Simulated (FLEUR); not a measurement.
# Collinear magnetic orders of HoAu with FLEUR, part 3 of 3

A self-consistent run ends on one state, which hangs on the start. Several orders of HoAu are started in FLEUR and their energies compared.

FLEUR MaX-R8.1; PBE with U = 6.7 eV, J = 0.7 eV on Ho f; all-electron FLAPW, Dirac cores, scalar-relativistic bands.

So far, largest spin moment in the muffin-tin sphere (μB): step 2 (start 1: ferro +) 4.05; step 3 (run 2 (antiferro q=(0,1/2,1/2) +-)) 4.08; step 4 (order 3, typed as antiferro q=(0,0,1/2) +-) 4.06.

**6. Spin–orbit coupling, moments along [001]**

Level of this step: PBE with U = 6.7 eV, J = 0.7 eV on Ho f; all-electron FLAPW, Dirac cores, scalar-relativistic bands with spin-orbit coupling (FLEUR).

Spin–orbit coupling ties the spins to the lattice and lets orbital moments form.

A new self-consistent run of the start antiferro q=(0,1/2,1/2) +-, with the moments along z. Here n_mmp_mat seeds f states of whole m by Hund's three rules. The k list default-1 (kpts.xml, not shown) is a Γ-centred 6×3×6 mesh.

Input file inp.xml:

```
<?xml version="1.0" encoding="UTF-8" standalone="no"?>
<fleurInput fleurInputVersion="0.39">
   <comment>
      HoAu
   </comment>
   <calculationSetup>
      <cutoffs Kmax="3.6" Gmax="10.8" GmaxXC="10.8" numbands="156"/>
      <scfLoop itmax="130" minDistance="0.0001" maxIterBroyd="15" imix="Anderson" alpha="0.05" precondParam="0.0" spinf="2.0" sdNocoIR="T"/>
      <coreElectrons ctail="T" frcor="F" kcrel="0" coretail_lmax="0"/>
      <xcFunctional name="pbe" relativisticCorrections="F"/>
      <magnetism jspins="2"/>
      <soc l_soc="T" theta="0.0" phi="0.0" spav="F"/>
      <expertModes spex="0" secvar="F"/>
      <geometryOptimization l_f="F" forcealpha="1.0" forcemix="BFGS" epsdisp="0.00001" epsforce="0.00001"/>
      <ldaU l_linMix="F" mixParam="0.05" spinf="1.0"/>
   </calculationSetup>
   <cell>
      <bzIntegration valenceElectrons="76.0" mode="hist" fermiSmearingEnergy="0.00293995">
         <kPointListSelection listName="default-1"/>
         <xi:include xmlns:xi="http://www.w3.org/2001/XInclude" href="kpts.xml"> </xi:include>
      </bzIntegration>
      <xi:include xmlns:xi="http://www.w3.org/2001/XInclude" href="sym.xml"> </xi:include>
      <bulkLattice scale="1.0">
         <bravaisMatrix>
            <row-1>    6.6915202072085993     0.0000000000000000     0.0000000000000000</row-1>
            <row-2>    0.0000000000000000    13.3830404144171986     0.0000000000000000</row-2>
            <row-3>    0.0000000000000000     6.6915202072085993     6.6915202072085993</row-3>
         </bravaisMatrix>
      </bulkLattice>
   </cell>
   <atomSpecies>
      <species name="Holmium (H4.001" element="Ho" atomicNumber="67">
         <mtSphere radius="2.8" gridPoints="925" logIncrement="0.014"/>
         <atomicCutoffs lmax="10" lnonsphr="8"/>
         <electronConfig flipSpins="F">
            <coreConfig>(1s1/2) (2s1/2) (2p1/2) (2p3/2) (3s1/2) (3p1/2) (3p3/2) (4s1/2) (3d3/2) (3d5/2) (4p1/2) (4p3/2) (4d3/2) (4d5/2)</coreConfig>
            <valenceConfig>(5s1/2) (5p1/2) (5p3/2) (6s1/2) (4f5/2) (4f7/2)</valenceConfig>
            <stateOccupation state="(4f5/2)" spinUp="3.0" spinDown="1.7142857142857"/>
            <stateOccupation state="(4f7/2)" spinUp="4.0" spinDown="2.2857142857143"/>
         </electronConfig>
         <energyParameters s="6" p="6" d="5" f="4"/>
         <ldaU l="3" U="6.7" J="0.7" l_amf="F"/>
         <lo type="SCLO" l="0" n="5" eDeriv="0"/>
         <lo type="SCLO" l="1" n="5" eDeriv="0"/>
      </species>
      <species name="Holmium (H-4.001" element="Ho" atomicNumber="67">
         <mtSphere radius="2.8" gridPoints="925" logIncrement="0.014"/>
         <atomicCutoffs lmax="10" lnonsphr="8"/>
         <electronConfig flipSpins="F">
            <coreConfig>(1s1/2) (2s1/2) (2p1/2) (2p3/2) (3s1/2) (3p1/2) (3p3/2) (4s1/2) (3d3/2) (3d5/2) (4p1/2) (4p3/2) (4d3/2) (4d5/2)</coreConfig>
            <valenceConfig>(5s1/2) (5p1/2) (5p3/2) (6s1/2) (4f5/2) (4f7/2)</valenceConfig>
            <stateOccupation state="(4f5/2)" spinUp="1.7142857142857" spinDown="3.0"/>
            <stateOccupation state="(4f7/2)" spinUp="2.2857142857143" spinDown="4.0"/>
         </electronConfig>
         <energyParameters s="6" p="6" d="5" f="4"/>
         <ldaU l="3" U="6.7" J="0.7" l_amf="F"/>
         <lo type="SCLO" l="0" n="5" eDeriv="0"/>
         <lo type="SCLO" l="1" n="5" eDeriv="0"/>
      </species>
      <species name="Gold (Au)" element="Au" atomicNumber="79">
         <mtSphere radius="2.8" gridPoints="925" logIncrement="0.015"/>
         <atomicCutoffs lmax="10" lnonsphr="8"/>
         <electronConfig flipSpins="F">
            <coreConfig>(1s1/2) (2s1/2) (2p1/2) (2p3/2) (3s1/2) (3p1/2) (3p3/2) (4s1/2) (3d3/2) (3d5/2) (4p1/2) (4p3/2) (5s1/2) (4d3/2) (4d5/2) (4f5/2) (4f7/2)</coreConfig>
            <valenceConfig>(5p1/2) (5p3/2) (6s1/2) (5d3/2) (5d5/2)</valenceConfig>
            <stateOccupation state="(6s1/2)" spinUp="0.500000" spinDown="0.500000"/>
         </electronConfig>
         <energyParameters s="6" p="6" d="5" f="5"/>
         <lo type="SCLO" l="1" n="5" eDeriv="0"/>
      </species>
   </atomSpecies>
   <atomGroups>
      <atomGroup species="Holmium (H4.001">
         <relPos label="                   1">1.000/2.000 .0000000000 1.000/2.000</relPos>
         <force calculate="T" relaxXYZ="TTT"/>
      </atomGroup>
      <atomGroup species="Holmium (H-4.001">
         <relPos label="                   2">1.000/2.000 1.000/2.000 1.000/2.000</relPos>
         <force calculate="T" relaxXYZ="TTT"/>
      </atomGroup>
      <atomGroup species="Gold (Au)">
         <relPos label="                   3">.0000000000 .0000000000 .0000000000</relPos>
         <relPos label="                   4">.0000000000 1.000/2.000 .0000000000</relPos>
         <force calculate="T" relaxXYZ="TTT"/>
      </atomGroup>
   </atomGroups>
   <output dos="F" band="F" slice="F">
      <bandDOS minEnergy="-.5*Htr" maxEnergy="0.5*Htr" sigma="0.015" storeEVData="T"/>
      <plotting iplot="0" polar="F">
         <plot TwoD="T" vec1="  1.0  0.0  0.0" vec2="  0.0  1.0  0.0" vec3="  0.0  0.0  1.0" zero="  0.0  0.0  0.0" file="plot"/>
      </plotting>
      <moessbauerParams electricFieldGradient="F" isomerShift="F" coreHyperfine="F" valenceHyperfine="F"/>
   </output>
</fleurInput>
```

Input file crystal.txt:

```
HoAu
&input film=F cartesian=F /
3.54100000000  0.00000000000  0.00000000000
0.00000000000  7.08200000000  0.00000000000
0.00000000000  3.54100000000  3.54100000000
1.8897261246
1.0 1.0 1.0

4
67 0.50000000000  0.00000000000  0.50000000000 : 4.001
67 0.50000000000  0.50000000000  0.50000000000 : -4.001
79 0.00000000000  0.00000000000  0.00000000000
79 0.00000000000  0.50000000000  0.00000000000

&soc 0.0000000 0.0000000 /
&kpt div1=6 div2=3 div3=6 gamma=T /
```

Run with:

```sh
OMP_NUM_THREADS=1 inpgen -f crystal.txt > inpgen.log  # inp.xml is then edited as shown
OMP_NUM_THREADS=1 mpirun -n 4 fleur_MPI > fleur.log
```

The log of the run:

```text
[banner, memory and clock lines left out]
Welcome to FLEUR        (www.flapw.de)
      MaX-Release 8.1          (www.max-centre.eu)

 ========== k-point set info ==========
 Selected k-point list: default-1
 k-point list type: mesh
 6 x 3 x 6
 Number of k points: 40

 [... set-up left out ...]
 Iteration:     1   Distance:      34.29991747 me/bohr^3
 Iteration:     2   Distance:      29.17778645 me/bohr^3
 Iteration:     3   Distance:      26.31655537 me/bohr^3
 Iteration:     4   Distance:      68.87276804 me/bohr^3
 Iteration:     5   Distance:      58.83509014 me/bohr^3
 Iteration:     6   Distance:      55.64089463 me/bohr^3
 Iteration:     7   Distance:      15.07313799 me/bohr^3
 Iteration:     8   Distance:       5.49382625 me/bohr^3
 Invalid elements in DFT+U matrix after mixing:
 Reset of history
[... lines left out ...]
[... 110 iterations left out ...]
[... lines left out ...]
 Iteration:   125   Distance:       0.00012071 me/bohr^3
 Iteration:   126   Distance:       0.00011728 me/bohr^3
 Iteration:   127   Distance:       0.00011803 me/bohr^3
 Iteration:   128   Distance:       0.00011908 me/bohr^3
 Iteration:   129   Distance:       0.00012472 me/bohr^3
 Iteration:   130   Distance:       0.00012138 me/bohr^3

 ********************************************************************
 Run finished successfully
 Stop message:
   all done
 ********************************************************************

--- out.xml (last complete iteration) ---
<iteration numberForCurrentRun="  130" overallNumber="  130">
         [... left out ...]
         <bandgap value="0.0000000000" units="eV"/>
         <sumValenceSingleParticleEnergies value="-23.0096074796" units="Htr"/>
         <FermiEnergy value="0.3818370024" units="Htr"/>
         [... left out ...]
         <magneticMomentsInMTSpheres units="muBohr">
            <globalMagMoment atomType="1" vec="0.00000   0.00000   3.81061"/>
            <globalMagMoment atomType="2" vec="0.00000   0.00000  -3.81062"/>
            <globalMagMoment atomType="3" vec="0.00000   0.00000   0.00000"/>
         </magneticMomentsInMTSpheres>
         <orbitalMomentsInMTSpheres units="muBohr">
            <globalMagMoment atomType="1" vec="0.00000   0.00000   5.71050"/>
            <globalMagMoment atomType="2" vec="0.00000   0.00000  -5.71050"/>
            <globalMagMoment atomType="3" vec="0.00000   0.00000   0.00000"/>
         </orbitalMomentsInMTSpheres>
         [... left out ...]
         <totalEnergy value="   -63353.1831419789" units="Htr">
            <sumOfEigenvalues value="   -38920.3706462545">
               <coreElectrons value="-38897.3610387749"/>
               <valenceElectrons value="-23.0096074796"/>
            </sumOfEigenvalues>
         [... left out ...]
            <freeEnergy value="-63353.1876178148"/>
            <extrapolationTo0K value="-63353.1853798969"/>
         </totalEnergy>
         [... left out ...]
         <ldaUDensityMatrixConvergence>
            <distance spin="1" distance="0.000010"/>
            <distance spin="2" distance="0.000011"/>
         </ldaUDensityMatrixConvergence>
         <densityConvergence units="me/bohr^3">
            <chargeDensity spin="1" distance="0.0000809950"/>
            <chargeDensity spin="2" distance="0.0000889830"/>
            <overallChargeDensity distance="0.0001213772"/>
            <spinDensity distance="0.0001192640"/>
         </densityConvergence>
      </iteration>
```

Run time: 14 min. Hardware: 4 MPI ranks of AMD EPYC 9R45 (Zen 5), shared host; peak memory 0.73 GiB.

The run stopped without converging, so none of its numbers is a property of the system.

After 130 cycles the density distance stands at 1.2e-4 me/bohr³, above the threshold of 0.0001.

**7. Summary of results**

```json
{
 "lowest state found": "antiferromagnetic (typed antiferro q=(0,1/2,1/2) +-)",
 "largest site spin moment": "4.08 μB",
 "next finished state": "antiferromagnetic, 2.79 meV a seeded atom higher"
}
```

What this shows: The lowest state found is antiferromagnetic, reached from the start antiferro q=(0,1/2,1/2) +-, with moments up to 4.08 μB. The two lowest states lie so close that the mesh, the functional or spin–orbit coupling could swap them. The self-consistent run with spin–orbit coupling gave no result. This is the lowest of 3 finished starts, no proof of the ground state. Open f shells have many stationary orbital fillings, so the state need not be the lowest, and spin-only moments miss the orbital part.

[Logs and program files are shortened in this print: banners, set-up blocks, solver, clock and traceback lines can be left out without a mark of their own.]

[Logs are printed without paths, hosts, clocks, repeated set-up lines and the standing remarks that a program may print on its own settings, such as how far it seeks lower states.]

[Hosts, paths, dates, database ids (printed as entryN), source tags and the programs' standing remarks are cut or masked in the printed files.]

[Where a cell is said to come from a database of computed structures, the database is the Materials Project.]
